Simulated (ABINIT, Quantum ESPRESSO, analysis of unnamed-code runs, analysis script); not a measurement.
Some values are withheld and marked by numbers in brackets.

## Where H_i puts its levels in MgH2 (P4_2/mnm) (Quantum ESPRESSO)

The cell holds 73 atoms: 24 Mg and 49 H. Cell: a = 8.950 Å, b = 8.950 Å, c = 9.023 Å, α = 90.0°, β = 90.0°, γ = 90.0°. It derives from MgH2 (space group P4_2/mnm). Nearest the centre at fractional (0.440, 0.288, 0.826): H73 at 0.94 Å, Mg13 at 1.69 Å, H16 at 1.81 Å, H15 at 1.84 Å, H3 at 1.92 Å, Mg68 at 2.45 Å, H54 at 2.47 Å, Mg56 at 2.53 Å.

- method: Quantum ESPRESSO plane-wave DFT, PBEsol, GBRV 1.5 PBEsol potentials; relaxation of all atoms of a defect supercell (and 2 further levels or steps)
- program: Quantum ESPRESSO 7.5 and analysis script
- settings of one run: k points one point (1/4, 1/4, 1/4), cutoff 544.228 eV, 149 bands, potential files H: h_pbesol_v1.4.uspp.F.UPF, Mg: mg_pbesol_v1.4.uspp.F.UPF, valence H: 1.0, Mg: 10.0 e, potential kinds H: us, Mg: us, pp set GBRV 1.5 PBEsol, ecut scale 0.9, cell from relaxed with Quantum ESPRESSO at this level in an earlier run
- cost: 3 runs, 35 min in all on 8 MPI ranks of Arm Neoverse V2, shared host (the runs of this entry)
- notes: The program’s warnings: the system is metallic, specify occupations. Limits: one k-point off the zone centre stands for the whole zone; periodic copies of the defect are only 9.0 Å apart; PBEsol makes the gap too small and tends to spread out bound carriers.
- gap of the host: [1]
- level (plus 1/minus 1): 2.46 eV above the valence top
- formation energy at charge plus 1, Fermi level at the valence top, the exchanged atoms from their elements: -1.16 eV
- formation energy at charge 0, Fermi level at the valence top, the exchanged atoms from their elements: 2.13 eV
- formation energy at charge minus 1, Fermi level at the valence top, the exchanged atoms from their elements: 3.75 eV

Q: Give the missing entries.

[1] gap of the host (MgH2): 3.52 eV. With Quantum ESPRESSO, H_i has (+1/−1) at 2.46 eV above the valence top, in a gap of 3.52 eV (charges −1 to +1 were run).

[Hosts, paths, dates, database ids (printed as entryN), source tags and the programs' standing remarks are cut or masked in the printed files.]
